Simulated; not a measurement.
# The substitutional impurity Cl_N in GaN (P6_3mc) at charge −1

Aim: the structure, spin and electronic states of Cl_N in GaN (P6_3mc) with charge −1. The model is a cell of 72 host atoms with 1 N taken out and 1 Cl put in.

Program: an electronic-structure code. Level of theory: plane-wave PAW DFT, r2SCAN; relaxation and single points of a defect supercell at fixed charge in a uniform background. Results are calculated unless marked as measured.

## 1. Set-up

The cell holds 72 atoms: 36 Ga, 35 N and 1 Cl. Its edges and angles: a = 9.550 Å, b = 9.550 Å, c = 10.368 Å, α = 90.0°, β = 90.0°, γ = 120.0°. It derives from GaN (space group P6_3mc). Nearest the centre at fractional (0.556, 0.444, 0.438): Cl35 at 0.00 Å, Ga26 at 1.95 Å, Ga58 at 1.95 Å, Ga34 at 1.95 Å, Ga33 at 1.95 Å, N28 at 3.18 Å, N32 at 3.18 Å, N60 at 3.18 Å. The cell carries charge −1.

As a file:

```xyz
72
Lattice="9.5498 0.0000 0.0000 -4.7749 8.2704 0.0000 0.0000 0.0000 10.3677" Properties=species:S:1:pos:R:3 pbc="T T T"
Ga    1.5916    0.9189    2.5873
Ga    0.0000    1.8379    5.1792
N     1.5916    0.9189    4.5405
N     0.0000    1.8379    1.9486
Ga    1.5916    0.9189    7.7711
Ga    0.0000    1.8379   10.3630
N     1.5916    0.9189    9.7243
N     0.0000    1.8379    7.1324
Ga    0.0000    3.6757    2.5873
Ga   -1.5916    4.5947    5.1792
N     0.0000    3.6757    4.5405
N    -1.5916    4.5947    1.9486
Ga    0.0000    3.6757    7.7711
Ga   -1.5916    4.5947   10.3630
N     0.0000    3.6757    9.7243
N    -1.5916    4.5947    7.1324
Ga   -1.5916    6.4325    2.5873
Ga   -3.1833    7.3515    5.1792
N    -1.5916    6.4325    4.5405
N    -3.1833    7.3515    1.9486
Ga   -1.5916    6.4325    7.7711
Ga   -3.1833    7.3515   10.3630
N    -1.5916    6.4325    9.7243
N    -3.1833    7.3515    7.1324
Ga    4.7749    0.9189    2.5873
Ga    3.1833    1.8379    5.1792
N     4.7749    0.9189    4.5405
N     3.1833    1.8379    1.9486
Ga    4.7749    0.9189    7.7711
Ga    3.1833    1.8379   10.3630
N     4.7749    0.9189    9.7243
N     3.1833    1.8379    7.1324
Ga    3.1833    3.6757    2.5873
Ga    1.5916    4.5947    5.1792
Cl    3.1833    3.6757    4.5405
N     1.5916    4.5947    1.9486
Ga    3.1833    3.6757    7.7711
Ga    1.5916    4.5947   10.3630
N     3.1833    3.6757    9.7243
N     1.5916    4.5947    7.1324
Ga    1.5916    6.4325    2.5873
Ga    0.0000    7.3515    5.1792
N     1.5916    6.4325    4.5405
N     0.0000    7.3515    1.9486
Ga    1.5916    6.4325    7.7711
Ga    0.0000    7.3515   10.3630
N     1.5916    6.4325    9.7243
N     0.0000    7.3515    7.1324
Ga    7.9582    0.9189    2.5873
Ga    6.3665    1.8379    5.1792
N     7.9582    0.9189    4.5405
N     6.3665    1.8379    1.9486
Ga    7.9582    0.9189    7.7711
Ga    6.3665    1.8379   10.3630
N     7.9582    0.9189    9.7243
N     6.3665    1.8379    7.1324
Ga    6.3665    3.6757    2.5873
Ga    4.7749    4.5947    5.1792
N     6.3665    3.6757    4.5405
N     4.7749    4.5947    1.9486
Ga    6.3665    3.6757    7.7711
Ga    4.7749    4.5947   10.3630
N     6.3665    3.6757    9.7243
N     4.7749    4.5947    7.1324
Ga    4.7749    6.4325    2.5873
Ga    3.1833    7.3515    5.1792
N     4.7749    6.4325    4.5405
N     3.1833    7.3515    1.9486
Ga    4.7749    6.4325    7.7711
Ga    3.1833    7.3515   10.3630
N     4.7749    6.4325    9.7243
N     3.1833    7.3515    7.1324
```

Screening for the image-charge correction: ε∞ = (5.83, 5.83, 6.02), ε0 = (10.10, 10.10, 11.19), computed on the host (DFPT, PBEsol, on the r2SCAN cell), and a cell off the functional's own equilibrium shifts the ionic part.

The cell's shortest repeat is 9.5 Å.

The total moment is held at 1 μB.

## 2. Geometry, r2SCAN

Each atom starts 0.05 Å or so off its site in a random direction: a symmetric start keeps its symmetry, and would miss off-centre moves and Jahn–Teller distortions. Forces are taken at one point at (¼, ¼, ¼). The cell holds 1 electron more than the neutral one, with a uniform background that keeps it neutral on the whole. The electron count is odd, so at least one spin is unpaired; this run locks the moment at 1 μB.

Contents of qm1_M1.relax/input.yaml:

```yaml
crystal:
  lattice:
    - [3.18327254, 0.0, 0.0]
    - [-1.59163627, 2.75679489, 0.0]
    - [0.0, 0.0, 5.18383161]
  atoms:
    - { symbol: Ga, position: [0.66666667, 0.33333333, 0.49910624] }
    - { symbol: Ga, position: [0.33333333, 0.66666667, 0.99910624] }
    - { symbol: "N", position: [0.66666667, 0.33333333, 0.87589376] }
    - { symbol: "N", position: [0.33333333, 0.66666667, 0.37589376] }
  supercell: [3, 3, 2]
  defects: [{ substitution: { at: 34, symbol: Cl } }]
total_charge: -1
basis:
  ecutwfc: 500
  xc_grid: 2
hamiltonian:
  xc: r2scan
  pseudopotentials: { kind: paw, paw: { folder: soft_1 } }
kpoints:
  mp_grid: { grid: [1, 1, 1], shift: [0.25, 0.25, 0.25] }
magnetization:
  spin_polarized: true
  initial_magnetization: 1
  spin_locking: { lock_magnetization: hard }
scf:
  occupations: { method: fixed }
  max_iter: 60
output:
  forces: true
  charged_corrections: { epsilon: [5.83, 5.83, 6.02], static_epsilon: [10.1, 10.1, 11.19] }
relax:
  f_tol: 0.02
  max_steps: 80
  random_displacement: { amplitude: 0.05, seed: 6346 }
checkpoint:
  write: "../qm1_M1.relax.run"
  compress: false
  write_wavefunctions: true
  write_every: 100000
```

Launch:

```
dft run input.yaml --threads 4 --pin off --max-ram 15073MiB --backend cpu --events-out ev --progress --plain --runs-dir out
```

Numbers of over 12 decimals in the logs are rounded to 6 here.

The program printed:

```text
[... repeated set-up lines and file paths are left out, and long positions are rounded to six places ...]
Warning: This run holds its total moment fixed (magnetization.spin_locking.lock_magnetization: hard) and mixes its density by anderson or broyden (scf.mixing.algorithm, typed or taken by auto). [...]
Engine: dft, x86_64-unknown-linux-gnu
Pseudopotentials: kind: paw
Pseudopotential: Ga, paw, valence charge 13, recommended cutoff 500 eV (meta_gga), soft_1/Ga.paw
Pseudopotential: N, paw, valence charge 5, recommended cutoff 500 eV (meta_gga), soft_1/N.paw
Pseudopotential: Cl, paw, valence charge 7, recommended cutoff 500 eV (meta_gga), soft_1/Cl.paw
Functional definition: r2SCAN
  parameter k0 = 0.174
  parameter k1 = 0.065
  parameter a1 = 4.9479
  exchange = r2scan_x(k0 = k0, k1 = k1, a1 = a1)
  correlation = r2scan_c
Crystal: 72 atoms, lattice volume = 818.845 Å³
Basis set: ecut = 500 eV, 20899 PW (Γ), exchange–correlation on 144×144×160 points (8 copies of the dense FFT grid, shifted against one another)
Bands: 398, of which v1, the nominal top of the filled ones, is band 326 counted from 1 (325 counted from 0)
Symmetry: 1 space group operations
k-points: 1
Non-local potential: Ga, projectors of the file, l = 0: 2, l = 1: 2, l = 2: 3, l = 3: 1
Non-local potential: N, projectors of the file, l = 0: 2, l = 1: 2, l = 2: 1
Non-local potential: Cl, projectors of the file, l = 0: 2, l = 1: 2, l = 2: 1
PAW form: soft (Blöchl's): semilocal exchange-correlation on the pseudo side does not see the compensation charge
PAW frozen core: Ga, regenerated for the run's functional (the file was generated under x = pbe(κ = 0.804, μ = 0.219515), c = pbe(β = 0.066725))
PAW frozen core: N, regenerated for the run's functional (the file was generated under x = pbe(κ = 0.804, μ = 0.219515), c = pbe(β = 0.066725))
PAW frozen core: Cl, regenerated for the run's functional (the file was generated under x = pbe(κ = 0.804, μ = 0.219515), c = pbe(β = 0.066725))
PAW one-centre angular grid: Ga, 590 points (default); XC on 160 Gauss nodes
PAW one-centre angular grid: N, 302 points (default); XC on 160 Gauss nodes
PAW one-centre angular grid: Cl, 302 points (default); XC on 160 Gauss nodes
Initial density: superposition of atomic densities (chi_scale 0.1, normalization cell, long waves kept (reshape's long-wave potential 0.13 eV rms))
Starting moments: Σ|m| = 1 μB on 72 of 72 sites
Initial wavefunctions: pseudopotential atomic-orbital guess
Functional: x = r2scan, c = r2scan; τ floored in thin density (d = 2e-4 eV/Å³)
SCF iter   1: F=—  HF=-151043.323460 eV  |F-HF|=—  |Δ(HF+E_count)|=         —  Δρ=5.73e-2 (↑5.59e-2 ↓5.73e-2)  dr2=1.07e2  dr2_τ=2.69e0  dr2_m=2.42e-2  M=1.000 μB ∫|m|=1.039 μB  β_m=1.20  ethr=3.10e-3  ⟨swp⟩=4.0  Hψ=2125  notcnv=0  defer=140
preconditioner: auto → Resta (q_TF=auto, 2.626 Å⁻¹)  ε∞=4.5  [insulator: Δε(μ)=0.089 eV  Ē_g=17.825 eV  n_scr=236 (ndim 8)  ℏωp=33.1 eV  f_vac=0.000  ε∞_Penn≈4.5]
spin=Collinear: Resta preconditioning applied to the charge; magnetization (m = ρ↑ − ρ↓) channel mixes plain (no charge-response kernel on spin).
SCF iter   2: F=—  HF=-151026.118354 eV  |F-HF|=—  |Δ(HF+E_count)|=    1.72e1  Δρ=3.56e-2 (↑3.56e-2 ↓3.53e-2)  dr2=3.84e1  dr2_τ=1.43e-1  dr2_m=1.71e-3  M=1.000 μB ∫|m|=1.120 μB  β_m=1.20  ethr=3.10e-3  ⟨swp⟩=3.0  Hψ=1524  notcnv=0  defer=136  κ⁻¹=1.0e0(r=1)
SCF iter   3: F=—  HF=-151022.358018 eV  |F-HF|=—  |Δ(HF+E_count)|=    3.76e0  Δρ=1.71e-2 (↑1.71e-2 ↓1.65e-2)  dr2=4.84e0  dr2_τ=4.14e-2  dr2_m=4.34e-2  M=1.000 μB ∫|m|=1.180 μB  β_m=1.20  ethr=3.10e-3  ⟨swp⟩=5.5  Hψ=2229  notcnv=0  defer=140  κ⁻¹=8.3e-2(r=2)
SCF iter   4: F=—  HF=-151022.538306 eV  |F-HF|=—  |Δ(HF+E_count)|=   1.80e-1  Δρ=1.16e-2 (↑1.16e-2 ↓1.14e-2)  dr2=2.46e0  dr2_τ=1.82e-2  dr2_m=2.14e-3  M=1.000 μB ∫|m|=1.209 μB  β_m=1.20  ethr=7.43e-4  ⟨swp⟩=3.5  Hψ=1535  notcnv=0  defer=141  κ⁻¹=8.6e-3(r=3)
SCF iter   5: F=—  HF=-151022.436506 eV  |F-HF|=—  |Δ(HF+E_count)|=   1.02e-1  Δρ=2.48e-3 (↑2.23e-3 ↓2.48e-3)  dr2=1.48e-1  dr2_τ=2.14e-3  dr2_m=1.02e-2  M=1.000 μB ∫|m|=1.313 μB  β_m=1.20  ethr=3.77e-4  ⟨swp⟩=3.5  Hψ=1330  notcnv=0  defer=141  κ⁻¹=1.2e-3(r=4)
SCF iter   6: F=—  HF=-151022.494234 eV  |F-HF|=—  |Δ(HF+E_count)|=   5.77e-2  Δρ=1.71e-3 (↑1.67e-3 ↓1.71e-3)  dr2=4.79e-2  dr2_τ=3.56e-4  dr2_m=5.11e-4  M=1.000 μB ∫|m|=1.204 μB  β_m=1.20  ethr=2.28e-5  ⟨swp⟩=4.5  Hψ=1650  notcnv=0  defer=141  κ⁻¹=4.9e-4(r=5)
SCF iter   7: F=—  HF=-151022.518961 eV  |F-HF|=—  |Δ(HF+E_count)|=   2.47e-2  Δρ=1.14e-3 (↑1.14e-3 ↓1.09e-3)  dr2=1.90e-2  dr2_τ=1.17e-4  dr2_m=1.76e-4  M=1.000 μB ∫|m|=1.177 μB  β_m=1.20  ethr=7.36e-6  ⟨swp⟩=4.0  Hψ=1325  notcnv=0  defer=141  κ⁻¹=1.2e-4(r=6)
SCF iter   8: F=—  HF=-151022.531214 eV  |F-HF|=—  |Δ(HF+E_count)|=   1.23e-2  Δρ=4.58e-4 (↑4.49e-4 ↓4.58e-4)  dr2=3.88e-3  dr2_τ=2.00e-5  dr2_m=6.51e-5  M=1.000 μB ∫|m|=1.182 μB  β_m=1.20  ethr=2.92e-6  ⟨swp⟩=3.0  Hψ=1320  notcnv=0  defer=141  κ⁻¹=3.0e-5(r=7)
SCF iter   9: F=—  HF=-151022.532159 eV  |F-HF|=—  |Δ(HF+E_count)|=   9.45e-4  Δρ=1.58e-4 (↑1.49e-4 ↓1.58e-4)  dr2=6.05e-4  dr2_τ=3.14e-6  dr2_m=1.11e-5  M=1.000 μB ∫|m|=1.191 μB  β_m=1.20  ethr=5.97e-7  ⟨swp⟩=2.5  Hψ=1452  notcnv=0  defer=141  κ⁻¹=1.0e-5(r=8)
SCF iter  10: F=—  HF=-151022.532240 eV  |F-HF|=—  |Δ(HF+E_count)|=   8.15e-5  Δρ=8.80e-5 (↑8.13e-5 ↓8.80e-5)  dr2=1.16e-4  dr2_τ=1.18e-6  dr2_m=3.83e-6  M=1.000 μB ∫|m|=1.191 μB  β_m=1.20  ethr=9.29e-8  ⟨swp⟩=2.5  Hψ=1314  notcnv=0  defer=141  κ⁻¹=3.2e-6(r=8)
SCF iter  11: F=—  HF=-151022.532446 eV  |F-HF|=—  |Δ(HF+E_count)|=   2.06e-4  Δρ=5.88e-5 (↑5.88e-5 ↓4.44e-5)  dr2=4.72e-5  dr2_τ=4.66e-7  dr2_m=3.44e-6  M=1.000 μB ∫|m|=1.189 μB  β_m=1.20  ethr=1.78e-8  ⟨swp⟩=3.0  Hψ=1532  notcnv=0  defer=141  κ⁻¹=7.6e-6(r=8)
SCF iter  12: F=—  HF=-151022.532492 eV  |F-HF|=—  |Δ(HF+E_count)|=   4.56e-5  Δρ=5.76e-5 (↑5.76e-5 ↓3.50e-5)  dr2=5.16e-5  dr2_τ=3.17e-7  dr2_m=2.82e-6  M=1.000 μB ∫|m|=1.188 μB  β_m=1.20  ethr=7.26e-9  ⟨swp⟩=3.0  Hψ=1424  notcnv=0  defer=141  κ⁻¹=8.8e-7(r=8)
SCF iter  13: F=—  HF=-151022.532499 eV  |F-HF|=—  |Δ(HF+E_count)|=   6.96e-6  Δρ=5.47e-5 (↑5.47e-5 ↓3.44e-5)  dr2=4.83e-5  dr2_τ=2.77e-7  dr2_m=2.25e-6  M=1.000 μB ∫|m|=1.188 μB  β_m=1.20  ethr=7.26e-9  ⟨swp⟩=2.0  Hψ=1313  notcnv=0  defer=141  κ⁻¹=2.1e-6(r=8)
SCF iter  14: F=—  HF=-151022.532524 eV  |F-HF|=—  |Δ(HF+E_count)|=   2.46e-5  Δρ=3.49e-5 (↑3.49e-5 ↓2.82e-5)  dr2=2.00e-5  dr2_τ=1.26e-7  dr2_m=4.26e-7  M=1.000 μB ∫|m|=1.186 μB  β_m=1.20  ethr=7.26e-9  ⟨swp⟩=4.0  Hψ=1967  notcnv=0  defer=141  κ⁻¹=4.6e-6(r=8)
[...]
SCF iter   2: F=—  HF=-151031.011152 eV  |F-HF|=—  |Δ(HF+E_count)|=   1.37e-3  Δρ=2.44e-4 (↑2.44e-4 ↓2.38e-4)  dr2=8.80e-4  dr2_τ=2.56e-6  dr2_m=6.74e-7  M=1.000 μB ∫|m|=1.119 μB  β_m=1.20  ethr=2.97e-7  ⟨swp⟩=2.0  Hψ=1525  notcnv=0  defer=141  κ⁻¹=1.0e0(r=1)
SCF iter   3: F=—  HF=-151031.011061 eV  |F-HF|=—  |Δ(HF+E_count)|=   9.09e-5  Δρ=1.32e-4 (↑1.28e-4 ↓1.32e-4)  dr2=2.73e-4  dr2_τ=1.09e-6  dr2_m=2.20e-7  M=1.000 μB ∫|m|=1.119 μB  β_m=1.20  ethr=1.35e-7  ⟨swp⟩=2.0  Hψ=1237  notcnv=0  defer=132  κ⁻¹=8.5e-2(r=2)
SCF iter   4: F=—  HF=-151031.011069 eV  |F-HF|=—  |Δ(HF+E_count)|=   7.92e-6  Δρ=3.16e-5 (↑3.01e-5 ↓3.16e-5)  dr2=2.59e-5  dr2_τ=1.66e-7  dr2_m=1.28e-7  M=1.000 μB ∫|m|=1.119 μB  β_m=1.20  ethr=4.19e-8  ⟨swp⟩=2.0  Hψ=1298  notcnv=0  defer=132  κ⁻¹=3.1e-3(r=3)
SCF iter   5: F=—  HF=-151031.011603 eV  |F-HF|=—  |Δ(HF+E_count)|=   5.35e-4  Δρ=1.95e-5 (↑1.95e-5 ↓1.80e-5)  dr2=8.87e-6  dr2_τ=3.92e-8  dr2_m=4.69e-8  M=1.000 μB ∫|m|=1.119 μB  β_m=1.20  ethr=3.99e-9  ⟨swp⟩=2.0  Hψ=1250  notcnv=0  defer=132  κ⁻¹=9.0e-4(r=4)
SCF iter   6: F=—  HF=-151031.011605 eV  |F-HF|=—  |Δ(HF+E_count)|=   1.98e-6  Δρ=1.02e-5 (↑9.27e-6 ↓1.02e-5)  dr2=2.26e-6  dr2_τ=1.14e-8  dr2_m=3.16e-8  M=1.000 μB ∫|m|=1.119 μB  β_m=1.20  ethr=1.36e-9  ⟨swp⟩=2.0  Hψ=1066  notcnv=0  defer=132  κ⁻¹=4.3e-4(r=5)
SCF iter   7: F=—  HF=-151031.011605 eV  |F-HF|=—  |Δ(HF+E_count)|=   1.34e-9  Δρ=3.21e-6 (↑3.21e-6 ↓3.03e-6)  dr2=2.35e-7  dr2_τ=1.65e-9  dr2_m=6.32e-9  M=1.000 μB ∫|m|=1.119 μB  β_m=1.20  ethr=3.47e-10  ⟨swp⟩=2.0  Hψ=1315  notcnv=0  defer=132  κ⁻¹=1.0e-4(r=6)
SCF iter   8: F=-151031.011606 eV  HF=-151031.011606 eV  |F-HF|=1.17e-7  |Δ(HF+E_count)|=   1.37e-7  Δρ=1.63e-6 (↑1.63e-6 ↓1.62e-6)  dr2=6.26e-8  dr2_τ=3.57e-10  dr2_m=4.54e-10  M=1.000 μB ∫|m|=1.119 μB  ethr=1.54e-11  ⟨swp⟩=3.0  Hψ=2106  notcnv=0
SCF 16 converged in 8 iterations: F = -151031.011606 eV  dr2 = 6.26e-8
relax step  16: F+E_penalty+E_count = -151031.01160574 eV  Δ(F+E_penalty+E_count) = -6.343e-4 eV  max|allowed force component| = 1.388e-2 eV/Å  Δτ_max = 0.0059 Å  (8 SCF iters, accepted)
NSCF: frozen V_eff on 1 k-points
the band table was solved once a step of the walk had ended and its energy, with any forces and stress, was formed, with the checks that follow a solve (3011 applications of the Hamiltonian). They found nothing against the state; [...]
iter 1 solved again at ethr=9.63e-12 eV; its pass at ethr=3.10e-3 eV (dr2=6.27e-8 eV) is discarded
SCF iter   1: F=—  HF=-151031.011606 eV  |F-HF|=—  |Δ(HF+E_count)|=         —  Δρ=1.63e-6 (↑1.63e-6 ↓1.62e-6)  dr2=6.27e-8  dr2_τ=3.57e-10  dr2_m=4.54e-10  M=1.000 μB ∫|m|=1.119 μB  β_m=1.20  ethr=9.63e-12  ⟨swp⟩=1.0  Hψ=2210  notcnv=0
SCF iter   2: F=-151031.011606 eV  HF=-151031.011606 eV  |F-HF|=6.59e-8  |Δ(HF+E_count)|=   6.43e-8  Δρ=1.25e-6 (↑1.23e-6 ↓1.25e-6)  dr2=3.77e-8  dr2_τ=2.10e-10  dr2_m=2.71e-11  M=1.000 μB ∫|m|=1.119 μB  ethr=9.62e-12  ⟨swp⟩=3.0  Hψ=1538  notcnv=0
SCF 17 converged in 2 iterations: F = -151031.011606 eV  dr2 = 3.77e-8
NSCF: frozen V_eff on 1 k-points
the band table was solved once a step of the walk had ended and its energy, with any forces and stress, was formed, with the checks that follow a solve (2249 applications of the Hamiltonian). They found nothing against the state; [...]
SCF converged after 2 iterations
Stability not checked: this state was not tested for a lower state beside it, because the mixer in use, unlike msr1, does not test its closes by its own steps (another_mixer; see scf.mixing.algorithm and scf.lower_state_search)
Magnetization: 1.0000 μB (326.0000 up, 325.0000 down)
Absolute magnetization: 1.0888 μB (∫|ρ↑−ρ↓|, with the PAW one-centre terms)
Spin contamination: 0.0005 ħ² per cell (⟨S²⟩ above its minimum at these occupations)
Per-site moments (μB) at R_I (Å): [(0.00316223, 0.799155), (0.0032535, 0.799859), (0.021233, 0.774641), [... 69 left out ...]
Free energy (F): -151031.011606 eV
Harris-Foulkes:  -151031.011606 eV  (|F-HF|=6.59e-8)
Internal energy: -151031.011606 eV  (E = F + TS)
E sigma→0 (E₀):  -151031.011606 eV
Fermi energy:    13.452647 (↑ 13.452647, ↓ 12.561864) eV
--- Per-component energies (eV) ---
  E_band       = -447.324417
  E_kinetic    = 8726.517420
  E_local      = -51400.403649  (includes V_loc(G=0)·N_el)
  E_nonlocal   = -1915.067802
  E_hartree    = 32607.918518
  E_xc         = -4239.944575
  E_vxc        = -5120.039054  (∫ρ·V_xc dr)
  E_paw        = -77615.949628  (= ΣΔE_a)
  E_vpaw       = -16232.603629  (= ΣTr[D̂ρ^β])
  E_aug_tail   = 0.001031  (compensation charges beyond the density's cutoff)
  E_vtau       = 278.433331  (kinetic-family band-sum trace: ∫τ·v_τ [+ j·A + Jᵃ·Aᵃ] dr)
  E_ewald      = -57169.401395
  E_core_change = -24.681527  (= ΣΔE_core)
  E_smearing   = -0.000000  (= −TS)
  E_closure    = 0.000000  (closes the sum)
  E_deformation_potential = -18.227849  (in the stress; not in F)
  Σ components = -151031.011606   (vs F -151031.011606, Δ=0.00e0)
--- Forces (eV/Å), atoms counted from 1 ---
  atom   1  Ga     0.00043575    -0.00173196     0.00484671
  atom   2  Ga     0.00533299    -0.00209974    -0.00066624
  [... 23 atoms left out ...]
  atom  26  Ga    -0.00633658    -0.00849000     0.00245200
  [... 1 atom left out ...]
  atom  28  N      0.00093195    -0.00012906    -0.00189907
  [... 3 atoms left out ...]
  atom  32  N      0.00151095    -0.00058807     0.00345458
  atom  33  Ga    -0.00101781    -0.00108963     0.01002607
  atom  34  Ga    -0.00028131    -0.00535321    -0.00156052
  atom  35  Cl    -0.00064339     0.01205492    -0.00912198
  atom  36  N     -0.00018925     0.00033828    -0.00245135
  [... 21 atoms left out ...]
  atom  58  Ga    -0.00621647    -0.00065827    -0.00986933
  [... 1 atom left out ...]
  atom  60  N      0.00140904    -0.00023340    -0.00448822
  [... 3 atoms left out ...]
  atom  64  N      0.00503975     0.00142986    -0.00321538
  [... 8 atoms left out ...]
  max |Σ_I F_I| component: 1.32e-3 eV/Å
--- Charged-cell corrections in eV (Makov–Payne, q = -1.000 e, ε = [10.100, 10.100, 11.190]) ---
  F (periodic)     = -151031.011606  (uncorrected; the corrections below are reported, never added to it)
  E_corr1          = +0.209877  (monopole, q²α_M/2ε̄L, of the cell on which ε is isotropic)
  F Makov-Payne    = -151030.801729  (F + E_corr1; no measured alignment; for a localised charge, not one spread in a band: unchecked)
  no potential alignment in this run, which stands beside a crystal: run the host's input off dft write-host-input, and read the two finished runs by dft place-levels (neither reads a slab, a wire or a sheet, whose cell leaves a vacuum)
--- Band table (eV) ---
  k-point 0 ↑: bands = ["-8.1563", "-7.0790", "-6.9133", "-6.8616", [... 390 left out ...] "18.7842", "18.9224", "18.9936", "19.0903"]
  k-point 0 ↓: bands = ["-8.1438", "-7.0554", "-6.8902", "-6.8391", [... 390 left out ...] "18.8203", "18.9582", "19.0247", "19.1225"]
--- Relaxed structure (16 steps of the walk, 15 accepted, 0 SCFs on fresh bases) ---
  F+E_penalty+E_count = -151031.01160574 eV   max|allowed force component| = 1.388e-2 eV/Å
  atoms:
    - { symbol: Ga, position: [0.218299, 0.106417, 0.251568] }
    - { symbol: Ga, position: [0.108197, 0.219604, 0.500779] }
    [... 23 atoms left out ...]
    - { symbol: Ga, position: [0.418799, 0.177232, 0.511832] }
    [... 1 atom left out ...]
    - { symbol: N, position: [0.440835, 0.216859, 0.186476] }
    [... 3 atoms left out ...]
    - { symbol: N, position: [0.442917, 0.220031, 0.692307] }
    - { symbol: Ga, position: [0.555383, 0.443463, 0.212526] }
    - { symbol: Ga, position: [0.420602, 0.573390, 0.511054] }
    - { symbol: Cl, position: [0.565478, 0.448105, 0.440692] }
    - { symbol: N, position: [0.441314, 0.556328, 0.186670] }
    [... 21 atoms left out ...]
    - { symbol: Ga, position: [0.868806, 0.601203, 0.524931] }
    [... 1 atom left out ...]
    - { symbol: N, position: [0.780174, 0.556158, 0.181017] }
    [... 3 atoms left out ...]
    - { symbol: N, position: [0.774404, 0.553692, 0.699558] }
    [... 8 atoms left out ...]
```

It took 11 min on 4 threads of Intel Xeon 6975P-C (Granite Rapids), shared host; peak memory 5.1 GiB.

(Part 1 of 2 ends here.)

[Logs are printed without paths, hosts, clocks, repeated set-up lines and the standing remarks that a program may print on its own settings, such as how far it seeks lower states.]

[Hosts, paths, dates, database ids (printed as entryN), source tags and the programs' standing remarks are cut or masked in the printed files.]

[A defect's name tells the site on which it was built; relaxed atoms can leave that site.]

[For some hosts the program warned that the k-mesh of the response run may be too coarse for force constants and the static dielectric constant; such warnings are not shown here.]
